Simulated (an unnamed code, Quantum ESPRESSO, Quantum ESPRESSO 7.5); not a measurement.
**Work function of Ag(110), 7 layers**

Wanted: work functions and the surface dipole of Ag(110), 7 layers at several levels, with their cost.

Method: plane-wave DFT, PBE, GBRV ultrasoft pseudopotentials (cross-check by the unnamed code with PAW datasets), in Quantum ESPRESSO 7.5.

**What experiment says.**

For Ag (clean (110) face), “Anisotropic work function of elemental crystals” (2019, arxiv:1902.07811) quotes earlier work: work function (clean (110) face) 4.1 eV.

## Step 1: Starting point

The cell holds 7 atoms: 7 Ag. Cell: a = 4.090 Å, b = 2.892 Å, c = 24.676 Å, α = 90.0°, β = 90.0°, γ = 90.0°. It derives from Ag. Vacuum lies along c.

## Step 2: Relaxing the ions

The free layers are relaxed; atoms flagged 0 0 0 stay at their bulk places.

Input file relax.in:

```
&control
  prefix = 'relax'
  outdir = './out'
  pseudo_dir = './pseudo'
  nstep = 40
  forc_conv_thr = 0.001
  calculation = 'relax'
/
&system
  ibrav = 0
  nat = 7
  ntyp = 1
  ecutwfc = 40
  ecutrho = 200
  occupations = 'smearing'
  smearing = 'mv'
  degauss = 0.02
/
&electrons
  conv_thr = 1e-07
  mixing_beta = 0.4
  electron_maxstep = 120
  mixing_mode = 'local-TF'
/
&ions
/
ATOMIC_SPECIES
  Ag  107.8682  ag_pbe_v1.4.uspp.F.UPF
CELL_PARAMETERS angstrom
  4.09000000000000 0.00000000000000 0.00000000000000
  0.00000000000000 2.89206673505298 0.00000000000000
  0.00000000000000 0.00000000000000 24.67620020515894
ATOMIC_POSITIONS crystal
  Ag  0.000000000000 0.000000000000 0.324199023087
  Ag  0.500000000000 0.500000000000 0.382799348724
  Ag  0.000000000000 0.000000000000 0.441399674362 0 0 0
  Ag  0.500000000000 0.500000000000 0.500000000000 0 0 0
  Ag  0.000000000000 0.000000000000 0.558600325638 0 0 0
  Ag  0.500000000000 0.500000000000 0.617200651276
  Ag  0.000000000000 0.000000000000 0.675800976913
K_POINTS automatic
  8 8 1 0 0 0
```

The run is started by

```console
> OMP_NUM_THREADS=1 mpirun -n 4 pw.x -nk 4 -in relax.in > relax.out
```

What it wrote:

```text
Program PWSCF v.7.5 starts
[citation notice left out]

     Parallel version (MPI & OpenMP), running on       4 processor cores
     Number of MPI processes:                 4
     Threads/MPI process:                     1

     MPI processes distributed on     1 nodes
[...]
Current dimensions of program PWSCF are:
     Max number of different atomic species (ntypx) = 10
     Max number of k-points (npk) =  40000
     Max angular momentum in pseudopotentials (lmaxx) =  4
     Message from routine setup:
     using ibrav=0 with symmetry is DISCOURAGED, use correct ibrav instead

     K-points division:     npool     =       4
     Subspace diagonalization in iterative solution of the eigenvalue problem:
     a serial algorithm will be used

     G-vector sticks info
     --------------------
     sticks:   dense  smooth     PW     G-vecs:    dense   smooth      PW
     Sum         675     533    165                94179    67079   11513

     Using Slab Decomposition

     bravais-lattice index     =            0
     lattice parameter (alat)  =       7.7290  a.u.
     unit-cell volume          =    1969.7291 (a.u.)^3
     number of atoms/cell      =            7
     number of atomic types    =            1
     number of electrons       =       133.00
     number of Kohn-Sham states=           80
     kinetic-energy cutoff     =      40.0000  Ry
     charge density cutoff     =     200.0000  Ry
     scf convergence threshold =      1.0E-07
     mixing beta               =       0.4000
     number of iterations used =            8  local-TF  mixing
     energy convergence thresh.=      1.0E-04
     force convergence thresh. =      1.0E-03
     Exchange-correlation=  SLA  PW   PBX  PBC
                           (   1   4   3   4   0   0   0)
     nstep                     =           40

     celldm(1)=   7.728980  celldm(2)=   0.000000  celldm(3)=   0.000000
     celldm(4)=   0.000000  celldm(5)=   0.000000  celldm(6)=   0.000000

     crystal axes: (cart. coord. in units of alat)
               a(1) = (   1.000000   0.000000   0.000000 )
               a(2) = (   0.000000   0.707107   0.000000 )
               a(3) = (   0.000000   0.000000   6.033301 )

     reciprocal axes: (cart. coord. in units 2 pi/alat)
               b(1) = (  1.000000  0.000000  0.000000 )
               b(2) = (  0.000000  1.414214  0.000000 )
               b(3) = (  0.000000  0.000000  0.165747 )

     PseudoPot. # 1 for Ag read from file:
     ./pseudo/ag_pbe_v1.4.uspp.F.UPF
     Pseudo is Ultrasoft + core correction, Zval = 19.0
     Generated by new atomic code, or converted to UPF format
     Using radial grid of  887 points,  6 beta functions with:
                l(1) =   0
                l(2) =   0
                l(3) =   1
                l(4) =   1
                l(5) =   2
                l(6) =   2
     Q(r) pseudized with  6 coefficients,  rinner =    1.300   1.300   1.300
                                                       1.300   1.300

     atomic species   valence    mass     pseudopotential
     Ag               19.00   107.86820     Ag( 1.00)

      8 Sym. Ops., with inversion, found

   Cartesian axes

     site n.     atom                  positions (alat units)
         1        Ag     tau(   1) = (   0.0000000   0.0000000   1.9559902  )
         2        Ag     tau(   2) = (   0.5000000   0.3535534   2.3095436  )
         3        Ag     tau(   3) = (   0.0000000   0.0000000   2.6630970  )
         4        Ag     tau(   4) = (   0.5000000   0.3535534   3.0166504  )
         5        Ag     tau(   5) = (   0.0000000   0.0000000   3.3702038  )
         6        Ag     tau(   6) = (   0.5000000   0.3535534   3.7237572  )
         7        Ag     tau(   7) = (   0.0000000   0.0000000   4.0773106  )

     number of k points=    25  Marzari-Vanderbilt smearing, width (Ry)=  0.0200
                       cart. coord. in units 2pi/alat
        k(    1) = (   0.0000000   0.0000000   0.0000000), wk =   0.0312500
        k(    2) = (   0.0000000   0.1767767   0.0000000), wk =   0.0625000
        k(    3) = (   0.0000000   0.3535534   0.0000000), wk =   0.0625000
        k(    4) = (   0.0000000   0.5303301   0.0000000), wk =   0.0625000
        k(    5) = (   0.0000000  -0.7071068   0.0000000), wk =   0.0312500
        k(    6) = (   0.1250000   0.0000000   0.0000000), wk =   0.0625000
        k(    7) = (   0.1250000   0.1767767   0.0000000), wk =   0.1250000
        k(    8) = (   0.1250000   0.3535534   0.0000000), wk =   0.1250000
        k(    9) = (   0.1250000   0.5303301   0.0000000), wk =   0.1250000
        k(   10) = (   0.1250000  -0.7071068   0.0000000), wk =   0.0625000
[...]
k(   25) = (  -0.5000000  -0.7071068   0.0000000), wk =   0.0312500

     Dense  grid:    94179 G-vectors     FFT dimensions: (  36,  25, 216)

     Smooth grid:    67079 G-vectors     FFT dimensions: (  32,  24, 192)

     Estimated max dynamical RAM per process >     226.19 MB

     Estimated total dynamical RAM >     835.77 MB

     Initial potential from superposition of free atoms

     starting charge     129.4997, renormalised to     133.0000

     negative rho (up, down):  4.768E-03 0.000E+00
     Starting wfcs are   91 randomized atomic wfcs

     total cpu time spent up to now is        5.8 secs

     per-process dynamical memory:   142.6 Mb

     Self-consistent Calculation

     iteration #  1     ecut=    40.00 Ry     beta= 0.40
     Davidson diagonalization with overlap
     ethr =  1.00E-02,  avg # of iterations =  6.6

     negative rho (up, down):  4.659E-02 0.000E+00

     total cpu time spent up to now is       24.8 secs

     total energy              =   -2069.23205096 Ry
     estimated scf accuracy    <      11.63925665 Ry

     iteration #  2     ecut=    40.00 Ry     beta= 0.40
[...]
negative rho (up, down):  6.578E-02 0.000E+00

[...]
total energy              =   -2068.94272426 Ry
     estimated scf accuracy    <       2.23070149 Ry

     iteration #  3     ecut=    40.00 Ry     beta= 0.40
[...]
negative rho (up, down):  6.339E-02 0.000E+00

[...]
total energy              =   -2069.25417469 Ry
     estimated scf accuracy    <       0.04545902 Ry

     iteration #  4     ecut=    40.00 Ry     beta= 0.40
[...]
negative rho (up, down):  5.446E-02 0.000E+00

[...]
total energy              =   -2069.25261235 Ry
     estimated scf accuracy    <       0.01763920 Ry

[...]
Ag               0.0000000000        0.0000000000        0.6757680956

[...]
NEW-OLD atomic charge density approx. for the potential

     negative rho (up, down):  3.850E-03 0.000E+00

     total cpu time spent up to now is      219.7 secs

     per-process dynamical memory:   172.9 Mb

     Self-consistent Calculation

     iteration #  1     ecut=    40.00 Ry     beta= 0.40
     Davidson diagonalization with overlap
     ethr =  1.00E-06,  avg # of iterations =  4.0

     negative rho (up, down):  3.899E-03 0.000E+00

     total cpu time spent up to now is      242.7 secs

     total energy              =   -2069.24860053 Ry
     estimated scf accuracy    <       0.00030549 Ry

[...]
iteration #  8     ecut=    40.00 Ry     beta= 0.40
[...]
negative rho (up, down):  3.851E-03 0.000E+00

[...]
End of self-consistent calculation

[...]
the Fermi energy is     4.6766 ev

!    total energy              =   -2069.24858608 Ry
     estimated scf accuracy    <       0.00000003 Ry
     smearing contrib. (-TS)   =       0.00046383 Ry
     internal energy E=F+TS    =   -2069.24904991 Ry

     The total energy is F=E-TS. E is the sum of the following terms:
     one-electron contribution =  -15213.32451861 Ry
     hartree contribution      =    7613.47986208 Ry
     xc contribution           =    -202.78356529 Ry
     ewald contribution        =    5733.37917192 Ry

     convergence has been achieved in   8 iterations

     negative rho (up, down):  3.851E-03 0.000E+00

     Forces acting on atoms (cartesian axes, Ry/au):

     atom    1 type  1   force =     0.00000000    0.00000000    0.00093135
     atom    2 type  1   force =     0.00000000    0.00000000   -0.01147964
     atom    3 type  1   force =     0.00000000    0.00000000   -0.00007839
     atom    4 type  1   force =     0.00000000    0.00000000    0.00000000
     atom    5 type  1   force =     0.00000000    0.00000000    0.00007839
     atom    6 type  1   force =     0.00000000    0.00000000    0.01147964
     atom    7 type  1   force =     0.00000000    0.00000000   -0.00093135

     Total force =     0.016288     Total SCF correction =     0.000806
     Energy error            =      3.1E-04 Ry
     Gradient error          =      1.1E-02 Ry/Bohr

     number of scf cycles    =   2
     number of bfgs steps    =   1

     energy             old  =   -2069.2482750448 Ry
     energy             new  =   -2069.2485860782 Ry

     CASE: energy            _new < energy            _old

     WARNING: bfgs curvature condition failed, Theta= 0.887
     new trust radius        =       0.0139371245 bohr
     new conv_thr            =       0.0000000031 Ry

ATOMIC_POSITIONS (crystal)
Ag               0.0000000000        0.0000000000        0.3242584759
Ag               0.5000000000        0.5000000000        0.3822287607
Ag               0.0000000000        0.0000000000        0.4413996744    0   0   0
Ag               0.5000000000        0.5000000000        0.5000000000    0   0   0
Ag               0.0000000000        0.0000000000        0.5586003256    0   0   0
Ag               0.5000000000        0.5000000000        0.6177712393
Ag               0.0000000000        0.0000000000        0.6757415241

[...]
NEW-OLD atomic charge density approx. for the potential

     negative rho (up, down):  3.835E-03 0.000E+00

     total cpu time spent up to now is      335.0 secs

     per-process dynamical memory:   172.9 Mb

     Self-consistent Calculation

     iteration #  1     ecut=    40.00 Ry     beta= 0.40
     Davidson diagonalization with overlap
     ethr =  1.00E-06,  avg # of iterations =  4.0

     negative rho (up, down):  3.891E-03 0.000E+00

     total cpu time spent up to now is      357.8 secs

     total energy              =   -2069.24891192 Ry
     estimated scf accuracy    <       0.00038369 Ry

[...]
iteration # 10     ecut=    40.00 Ry     beta= 0.40
[...]
negative rho (up, down):  3.837E-03 0.000E+00

[...]
End of self-consistent calculation

[...]
the Fermi energy is     4.6747 ev

!    total energy              =   -2069.24889339 Ry
     estimated scf accuracy    <          1.2E-09 Ry
     smearing contrib. (-TS)   =       0.00046798 Ry
     internal energy E=F+TS    =   -2069.24936137 Ry

     The total energy is F=E-TS. E is the sum of the following terms:
     one-electron contribution =  -15200.82573597 Ry
     hartree contribution      =    7607.23092620 Ry
     xc contribution           =    -202.78263407 Ry
     ewald contribution        =    5727.12808247 Ry

     convergence has been achieved in  10 iterations

     negative rho (up, down):  3.837E-03 0.000E+00

     Forces acting on atoms (cartesian axes, Ry/au):

     atom    1 type  1   force =     0.00000000    0.00000000    0.00040246
     atom    2 type  1   force =     0.00000000    0.00000000   -0.01036001
     atom    3 type  1   force =     0.00000000    0.00000000   -0.00036080
     atom    4 type  1   force =     0.00000000    0.00000000    0.00000000
     atom    5 type  1   force =     0.00000000    0.00000000    0.00036080
     atom    6 type  1   force =     0.00000000    0.00000000    0.01036001
     atom    7 type  1   force =     0.00000000    0.00000000   -0.00040246

     Total force =     0.014662     Total SCF correction =     0.000222
     Energy error            =      3.1E-04 Ry
     Gradient error          =      1.0E-02 Ry/Bohr

     number of scf cycles    =   3
     number of bfgs steps    =   2

     energy             old  =   -2069.2485860782 Ry
     energy             new  =   -2069.2488933888 Ry

     CASE: energy            _new < energy            _old

     new trust radius        =       0.0209056867 bohr
     new conv_thr            =       0.0000000031 Ry

ATOMIC_POSITIONS (crystal)
Ag               0.0000000000        0.0000000000        0.3242830461
Ag               0.5000000000        0.5000000000        0.3817804416
Ag               0.0000000000        0.0000000000        0.4413996744    0   0   0
Ag               0.5000000000        0.5000000000        0.5000000000    0   0   0
Ag               0.0000000000        0.0000000000        0.5586003256    0   0   0
Ag               0.5000000000        0.5000000000        0.6182195584
Ag               0.0000000000        0.0000000000        0.6757169539

[...]
NEW-OLD atomic charge density approx. for the potential

     negative rho (up, down):  3.813E-03 0.000E+00

     total cpu time spent up to now is      477.3 secs

     per-process dynamical memory:   172.9 Mb

[...]
!    total energy              =   -2069.25031618 Ry
[...]
Total force =     0.004169     Total SCF correction =     0.000254
[...]
number of bfgs steps    =   8
[...]
energy             new  =   -2069.2503161841 Ry
[...]
new trust radius        =       0.0099189295 bohr
[...]
Self-consistent Calculation

     iteration #  1     ecut=    40.00 Ry     beta= 0.40
     Davidson diagonalization with overlap
     ethr =  1.00E-06,  avg # of iterations =  4.0

     negative rho (up, down):  3.778E-03 0.000E+00

     total cpu time spent up to now is     1413.9 secs

     total energy              =   -2069.25038039 Ry
     estimated scf accuracy    <       0.00035831 Ry

     iteration #  2     ecut=    40.00 Ry     beta= 0.40
[...]
negative rho (up, down):  4.107E-03 0.000E+00

[...]
total energy              =   -2069.25034446 Ry
     estimated scf accuracy    <       0.00022766 Ry

     iteration #  3     ecut=    40.00 Ry     beta= 0.40
[...]
negative rho (up, down):  4.095E-03 0.000E+00

     total c
[key lines of the parts left out:]
the Fermi energy is     4.6650 ev
```

The job ended after 31 min (4 MPI ranks of Arm Neoverse N1, shared host; peak memory 1 GiB; 2.1 h of CPU time).

Step by step:

| step | energy less that of the first step (eV) | largest force (eV/Å) |
| --- | --- | --- |
| 1 | 0.0000 | 0.3258 |
| 2 | -0.0042 | 0.2952 |
| 3 | -0.0084 | 0.2664 |
| 4 | -0.0138 | 0.2209 |
| 5 | -0.0200 | 0.1565 |
| 6 | -0.0255 | 0.0656 |
| 7 | -0.0270 | 0.0845 |
| 8 | -0.0273 | 0.0819 |
| 9 | -0.0278 | 0.0745 |
| 10 | -0.0284 | 0.0605 |
| 11 | -0.0291 | 0.0387 |
| 12 | -0.0296 | 0.0059 |

The atoms that moved most (Å):

| atom | dx | dy | dz | length |
| --- | --- | --- | --- | --- |
| Ag6 | 0.000 | 0.000 | 0.098 | 0.098 |
| Ag2 | 0.000 | 0.000 | -0.098 | 0.098 |
| Ag7 | 0.000 | 0.000 | 0.031 | 0.031 |
| Ag1 | 0.000 | 0.000 | -0.031 | 0.031 |

The relaxation lowers the energy by 4 meV an atom. On the free atoms the largest force ends at 0.006 eV/Å.

This step gave:

- free energy: -28153.5866 eV
- Fermi energy: 4.668 eV

The program's own clock; routines nest. Time by routine:

| routine | wall time (s) | calls |
| --- | --- | --- |
| PWSCF | 1860 | 1 |
| electrons | 1828 | 12 |
| c_bands | 1505 | 128 |
| cegterg | 1430 | 896 |
| h_psi | 824.1 | 2932 |
| fftw | 662.3 | 390192 |
| vloc_psi | 610.9 | 2932 |
| sum_band | 202.6 | 128 |
| calbec | 164 | 4164 |
| add_vuspsi | 102.5 | 2932 |
| s_psi | 102.4 | 2932 |
| h_psi:calbec | 101.9 | 2932 |
| mix_rho | 86.64 | 128 |
| ffts | 50.71 | 14536 |

(Continued in part 2 of 6.)

[Logs are printed without paths, hosts, clocks, repeated set-up lines and the standing remarks that a program may print on its own settings, such as how far it seeks lower states.]

[Hosts, paths, dates, database ids (printed as entryN), source tags and the programs' standing remarks are cut or masked in the printed files.]

[Maps of the electrostatic potential energy from the unnamed code leave out the sawtooth potential of an applied field or a dipole correction, so their vacuum need not be flat; planar profiles and work functions include it.]
